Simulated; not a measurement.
# Bi_Al (0) in a 80-atom cell of Al2O3 (R-3c), part 2 of 2

How does the lattice of Al2O3 (R-3c) respond to Bi_Al at charge 0, and which states lie at the filling edge? The model is a cell of 80 host atoms with 1 Al taken out and 1 Bi put in.

Plane-wave PAW DFT, PBEsol; relaxation and single points of a defect supercell.

So far: The structure; Relaxation, PBEsol.

## Step 3: Single point on the relaxed structure

Level of this step: plane-wave PAW DFT, PBEsol; single point of a neutral defect supercell on the structure relaxed with PBEsol; PAW set soft_1.

The relaxed structure is kept and the sampling changed to a 2×2×2 shifted mesh. This run also reports how far each state near the gap is spread.

The sampling is now a 2×2×2 shifted mesh.

Contents of q0.point/input.yaml:

```yaml
crystal:
  checkpoint: "../q0.relax.run"
  host: checkpoint
basis:
  ecutwfc: 420
  xc_grid: 2
hamiltonian:
  xc: pbesol
  pseudopotentials: { kind: paw, paw: { folder: soft_1 }, xc_functional: pbe }
kpoints:
  mp_grid: { grid: [2, 2, 2], shift: [0.5, 0.5, 0.5] }
scf:
  occupations: { method: fermi_dirac, width: 0.01 }
  max_iter: 100
output:
  forces: true
  eigenvalues: true
  charged_corrections:
    epsilon: [3.29, 3.29, 3.26]
    static_epsilon: [9.66, 9.66, 11.75]
    defect_position: [0.426023, 0.426023, 0.426023]
  eigenstates: { localisation: true }
  populations: true
  band_densities: [{ bands: [v1, v1] }, { bands: [c1, c1] }]
  write_density: true
  write_potential: true
  volumetric_format: npy
  elf: true
checkpoint:
  read: "../q0.relax.run"
  write: "../q0.point.run"
  compress: false
  write_wavefunctions: false
  write_every: 100000
```

Started as:

```
$ dft run input.yaml --threads 4 --pin off --max-ram 7536MiB --backend cpu --events-out ev --progress --plain --runs-dir out
```

Numbers of over 12 decimals in the logs are rounded to 6 here.

Log:

```text
[...]
Warning: at least one further symmetry operation maps every atom of the structure, as the run holds it, onto an atom to within 2.84e-5 (fractional), and is not used: no operation is sought that the atoms, as the run holds them, miss by more than 2.00e-5, [...]
crystal.checkpoint: the structure is that of <dir>, a `relax` run, at its step 6: its result, under pbesol at a charge of 0 e; 80 atoms read, 0 with a starting moment; crystal.structure_sha256 for this input is
[...]
Crystal: 80 atoms, lattice volume = 684.717 Å³
Basis set: ecut = 420 eV, 13355 PW (Γ), exchange–correlation on 144×144×144 points (8 copies of the dense FFT grid, shifted against one another)
Bands: 278, of which v1, the nominal top of the filled ones, is band 198 counted from 1 (197 counted from 0)
Symmetry: 1 space group operations
[...]
k-points: 4 of 8 (time reversal used)
[...]
iter 1 solved again at ethr=3.00e-7 eV; its pass at ethr=3.10e-3 eV (dr2=1.19e-3 eV) is discarded
[...]
SCF iter   6: F=-55542.754158 eV  HF=-55542.754158 eV  |F-HF|=9.32e-9  |Δ(HF+E_count)|=   5.39e-8  Δρ=2.74e-6  dr2=4.18e-8  ethr=2.53e-11  ⟨swp⟩=12.8  Hψ=7461  notcnv=0
SCF 1 converged in 6 iterations: F = -55542.754158 eV  dr2 = 4.18e-8
[...]
SCF converged after 6 iterations
Free energy (F): -55542.754158 eV
[...]
Internal energy: -55542.754158 eV  (E = F + TS)
E sigma→0 (E₀):  -55542.754158 eV
Fermi energy:    11.978594 eV
[...]
--- Forces (eV/Å), atoms counted from 1 ---
  atom   1  Al    -0.00032965     0.00024285     0.01449320
  atom   2  Bi     0.00003438     0.00055930    -0.03051514
  [... 15 atoms left out ...]
  atom  18  O     -0.00376742    -0.01051340    -0.01649211
  [... 1 atom left out ...]
  atom  20  O      0.01545537    -0.01212137     0.03362854
  [... 4 atoms left out ...]
  atom  25  O     -0.00708691     0.00834067    -0.01625671
  atom  26  O     -0.01864788    -0.00741635     0.03393829
  [... 6 atoms left out ...]
  atom  33  Al     0.00711219     0.00122010     0.01233948
  [... 13 atoms left out ...]
  atom  47  O      0.01043404     0.00179414    -0.01602439
  [... 1 atom left out ...]
  atom  49  O      0.00339771     0.02075623     0.03418271
  [... 13 atoms left out ...]
  atom  63  Al    -0.00141347    -0.00643323     0.01156469
  [... 17 atoms left out ...]
  max |Σ_I F_I| component: 6.78e-5 eV/Å
--- Band table (eV) ---
[...]
[... further k-points left out ...]
--- Löwdin populations: 80 sites ---
  site symbol       q [e]
     0     Al      1.7737
     1     Bi     13.3611
  [... 15 atoms left out ...]
    17      O      6.7779
  [... 1 atom left out ...]
    19      O      6.7934
  [... 4 atoms left out ...]
    24      O      6.7779
    25      O      6.7934
  [... 6 atoms left out ...]
    32     Al      1.7636
  [... 13 atoms left out ...]
    46      O      6.7779
  [... 1 atom left out ...]
    48      O      6.7934
  [... 13 atoms left out ...]
    62     Al      1.7636
  [... 17 atoms left out ...]
  spilling = 0.007861 (of n_electrons = 396.000000)
--- Band densities, each state counted as filled ---
  window                                       electrons  max residual (eV)  cut levels
  bands: [v1, v1]                               2.000000             1.5e-9           0
  bands: [c1, c1]                               2.000000             1.7e-4           0
```

Elapsed: 61 s, on 4 threads of Intel Xeon Platinum 8259CL at 2.50GHz (Skylake/Cascade Lake), shared host; peak memory 3.6 GiB.

Under PBEsol at a 2×2×2 shifted mesh the largest force component on this structure is 0.04 eV/Å.

From eigenstates.tsv, first k-point; energies on the run's zero. The participation number counts the atoms that a state is spread over, of 80; bands count from 0.

```
spin  band  energy (eV)  occupation  participation  largest share on  share
both   192        7.724        2.00           36.4               O47   0.05
both   193        7.790        2.00           40.5               O39   0.04
both   194        7.832        2.00           37.1               O47   0.05
both   195        8.009        2.00           18.9               O80   0.11
both   196        8.036        2.00           20.1               O76   0.10
both   197        9.739        2.00            7.5               Bi2   0.20
both   198       14.028        0.00            9.4               Bi2   0.29
both   199       14.585        0.00           50.4               Bi2   0.09
both   200       15.302        0.00            7.8               Bi2   0.31
both   201       15.305        0.00            7.8               Bi2   0.31
both   202       15.960        0.00           76.3               Bi2   0.02
```

Under PBEsol at the first k-point of a 2×2×2 shifted mesh, the highest filled state is spread over 8 of 80 atoms, and the lowest empty one, 4.29 eV above it, is spread over 9 of 80 atoms.

Löwdin populations of the atoms near the centre, and their excess over far atoms of the same element, which can also hold differences between inequivalent host sites (the log counts sites from 0):

```
atom  distance from the centre (Å)  electrons  excess
 Bi2                          0.37     13.361       -
 O25                          2.08      6.778   0.003
 O47                          2.08      6.778   0.003
 O18                          2.08      6.778   0.003
 O26                          2.25      6.793   0.018
 O20                          2.25      6.793   0.018
 O49                          2.25      6.793   0.018
 Al1                          2.61      1.774   0.031
```

Smooth density of the highest filled band in the ac plane at fractional y = 0.426, through the centre, with atoms of Bi and O and Al within 0.45 Å of it.

Values in Å⁻³, 13 rows by 16 columns, each cell a mean:
```
0.00 0.00 0.00 0.00 0.00 0.00 0.00 0.00 0.00 0.00 0.00 0.00 0.00 0.00 0.00 0.00
0.00 0.00 0.00 0.00 0.00 0.00 0.00 0.00 0.00 0.00 0.00 0.00 0.00 0.00 0.00 0.00
0.00 0.00 0.02 0.03 0.00 0.00 0.00 0.00 0.00 0.00 0.00 0.00 0.00 0.00 0.00 0.00
0.00 0.00 0.02 0.09 0.02 0.01 0.00 0.00 0.00 0.00 0.00 0.00 0.00 0.00 0.00 0.00
0.00 0.00 0.00 0.01 0.18 0.07 0.00 0.00 0.00 0.00 0.00 0.00 0.00 0.00 0.00 0.00
0.00 0.00 0.00 0.00 0.01 0.01 0.03 0.03 0.01 0.00 0.00 0.00 0.00 0.00 0.00 0.00
0.00 0.00 0.00 0.00 0.00 0.04 0.04 0.04 0.05 0.01 0.00 0.00 0.00 0.00 0.00 0.00
0.00 0.00 0.00 0.00 0.00 0.01 0.02 0.00 0.08 0.03 0.00 0.00 0.00 0.00 0.00 0.00
0.00 0.00 0.00 0.00 0.00 0.00 0.01 0.03 0.07 0.03 0.00 0.00 0.00 0.00 0.00 0.00
0.00 0.00 0.00 0.00 0.00 0.00 0.00 0.01 0.02 0.00 0.00 0.00 0.00 0.00 0.00 0.00
0.00 0.00 0.00 0.00 0.00 0.00 0.00 0.01 0.03 0.01 0.00 0.00 0.00 0.00 0.00 0.00
0.00 0.00 0.00 0.00 0.00 0.00 0.00 0.00 0.01 0.01 0.00 0.00 0.00 0.00 0.00 0.00
0.00 0.00 0.00 0.00 0.00 0.00 0.00 0.00 0.00 0.00 0.00 0.00 0.00 0.00 0.00 0.00
```
Columns run along a (10.3 Å), rows up along c (10.3 Å). Atoms in or near the plane, at fractional coordinates: Bi at (0.44, 0.44), O at (0.03, 0.22), O at (0.28, 0.13), Al at (0.42, 0.93), O at (0.02, 0.72), O at (0.24, 0.67), Al at (0.93, 0.43), O at (0.53, 0.21), O at (0.77, 0.13), Al at (0.92, 0.93), O at (0.53, 0.72), O at (0.78, 0.62).

Smooth density of the lowest empty band in the ac plane at fractional y = 0.426, through the centre, with atoms of Bi and O and Al within 0.45 Å of it.

Values in Å⁻³, 13 rows by 16 columns, each cell a mean:
```
0.00 0.00 0.00 0.00 0.00 0.00 0.00 0.00 0.00 0.00 0.00 0.00 0.00 0.00 0.00 0.00
0.00 0.00 0.00 0.00 0.00 0.00 0.00 0.00 0.00 0.00 0.00 0.00 0.00 0.00 0.00 0.00
0.00 0.00 0.00 0.00 0.00 0.00 0.00 0.00 0.01 0.00 0.00 0.00 0.00 0.00 0.00 0.00
0.00 0.00 0.01 0.02 0.01 0.00 0.00 0.02 0.02 0.00 0.00 0.00 0.00 0.00 0.00 0.00
0.00 0.00 0.00 0.01 0.01 0.00 0.02 0.02 0.03 0.00 0.00 0.00 0.00 0.00 0.00 0.00
0.00 0.00 0.00 0.00 0.02 0.01 0.04 0.12 0.07 0.01 0.00 0.00 0.00 0.00 0.00 0.00
0.00 0.00 0.00 0.00 0.03 0.10 0.05 0.11 0.15 0.08 0.01 0.00 0.00 0.00 0.00 0.00
0.00 0.00 0.00 0.00 0.01 0.10 0.20 0.11 0.03 0.07 0.02 0.00 0.00 0.00 0.00 0.00
0.00 0.00 0.00 0.00 0.00 0.01 0.08 0.11 0.03 0.01 0.01 0.00 0.00 0.00 0.00 0.00
0.00 0.00 0.00 0.00 0.00 0.00 0.00 0.02 0.03 0.00 0.00 0.00 0.00 0.00 0.00 0.00
0.00 0.00 0.00 0.00 0.00 0.00 0.00 0.01 0.04 0.01 0.00 0.00 0.00 0.00 0.00 0.00
0.00 0.00 0.00 0.00 0.00 0.00 0.00 0.00 0.01 0.01 0.00 0.00 0.00 0.00 0.00 0.00
0.00 0.00 0.00 0.00 0.00 0.00 0.00 0.00 0.00 0.01 0.00 0.00 0.00 0.00 0.00 0.00
```
Columns run along a (10.3 Å), rows up along c (10.3 Å). Atoms in or near the plane, at fractional coordinates: Bi at (0.44, 0.44), O at (0.03, 0.22), O at (0.28, 0.13), Al at (0.42, 0.93), O at (0.02, 0.72), O at (0.24, 0.67), Al at (0.93, 0.43), O at (0.53, 0.21), O at (0.77, 0.13), Al at (0.92, 0.93), O at (0.53, 0.72), O at (0.78, 0.62).

Valence density in the ac plane at fractional y = 0.426, through the centre, with atoms of Bi and O and Al within 0.45 Å of it. It is the smooth field of the valence electrons, not physical close to the nuclei.

Ten steps, logarithmic in the rise over the least value, from '_' (0.0 e/Å³) to '@' (7.3 e/Å³), each cell a mean:
```
::........--------::..____............::------::::..__....
::::::....::==++==--::______..::::....::--======::..____..
..::::....::--======--::____..::::::....--==++==--::..____
..........::::--------::::::............::--====--::::::::
--::....::------::::::----==--::....__....::::--::::--====
**==::..--++**++==::::--==****==--..__..::----::::::==++**
%%##==::--**%%%%**==::::==**%%##++--..::==++++==--::--++##
%%##++--::==##%%%%**--::--++##%%##==::::==**%%##++--::==**
++**++--::::++**##**==::..::++****++--::--**%%%%##==::..--
::----::::..::--==++==--::..::------::....--**####++--..__
____............::==++++++--::..............--==++++--..__
______....::::..::==**%%%%##++::..__..::::::::::----::::..
........::------::--**%%@@@@%%++::....::------::::..____..
::::::..::--======--==##@@@@@@##==::..::==++==--::..______
..::::....::======----==##%%%%##++::....--==++==--::..____
::..........::--==--::::--++****==::....::--====--::::::::
--::..__....::::::::::::--====----::......::::--::::--====
**==::....::------::::--==++**==--......::----::::::--++**
%%##==::..--++**++==::::==**%%##++--..::==++++++--::--++##
%%##**--::--++##%%##==::--++%%%%##++::::==**%%##++--::--**
++**++==::::==##%%%%**--::--++####++--::--++%%%%##==::..--
..------::..::==**##**==::..::--====--....--++####++--..__
____..........::--==++==::..____..::........--==++==--..__
..______..::::::::::--::::....______....::::::::----::::..
```
Columns run along a (10.3 Å), rows up along c (10.3 Å). Atoms in or near the plane, at fractional coordinates: Bi at (0.44, 0.44), O at (0.03, 0.22), O at (0.28, 0.13), Al at (0.42, 0.93), O at (0.02, 0.72), O at (0.24, 0.67), Al at (0.93, 0.43), O at (0.53, 0.21), O at (0.77, 0.13), Al at (0.92, 0.93), O at (0.53, 0.72), O at (0.78, 0.62).

From the caveats of place-levels on the PBEsol run of this state at a 2×2×2 shifted mesh, each cut to its opening words:

- charge 0: its alignment with the host at atomic sites is doubtful: the mean over the far sites moves by -0.1022 eV from their farther parts to their nearer, more than [...]
- charge 0: its displacements don't fall off away from the defect: farther atoms stand 0.023 Å off the host's places

## Step 4: What came out

| Quantity | Value |
| --- | --- |
| charge | 0 |
| total moment | none, the run has no spin polarisation |
| energy gained in the first finished relaxation of this state as set up | 11.72 eV, from the randomly displaced start |
| largest displacement from the ideal sites | 0.42 Å |
| neighbours of Bi2 | O 2.13, O 2.13, O 2.13, O 2.35, O 2.35, O 2.35 Å |
| move of Bi2 off its site | 0.37 Å |
| highest filled state at the first k-point | spread over 8 of 80 atoms |
| lowest empty state at the first k-point | 4.29 eV above it, spread over 9 of 80 atoms |

In words: At charge 0 the cell relaxes by 11.72 eV from its start (a figure that depends in part on that start) in its first finished relaxation; after the last one (PBEsol) atoms stand up to 0.42 Å from the ideal sites; at the first k-point the highest filled state is spread over 8 of 80 atoms and the lowest empty one lies 4.29 eV above it. place-levels (PBEsol) holds charge 0 at 0 μB, and puts (+1/0) at 1.81 eV and (0/−1) at 5.97 eV above the valence top, with a gap of 6.04 eV. The energy fell by 11.723 eV from the randomly displaced start; against the sites as typed, O26 ends farthest off, by 0.42 Å, once the mean shift is taken out. Limits: PBEsol makes the gap too small and tends to spread out bound carriers; spin–orbit coupling, which can matter with heavy atoms, is left out.

[Logs are printed without paths, hosts, clocks, repeated set-up lines and the standing remarks that a program may print on its own settings, such as how far it seeks lower states.]

[Hosts, paths, dates, database ids (printed as entryN), source tags and the programs' standing remarks are cut or masked in the printed files.]

[A defect's name tells the site on which it was built; relaxed atoms can leave that site.]

[For some hosts the program warned that the k-mesh of the response run may be too coarse for force constants and the static dielectric constant; such warnings are not shown here.]
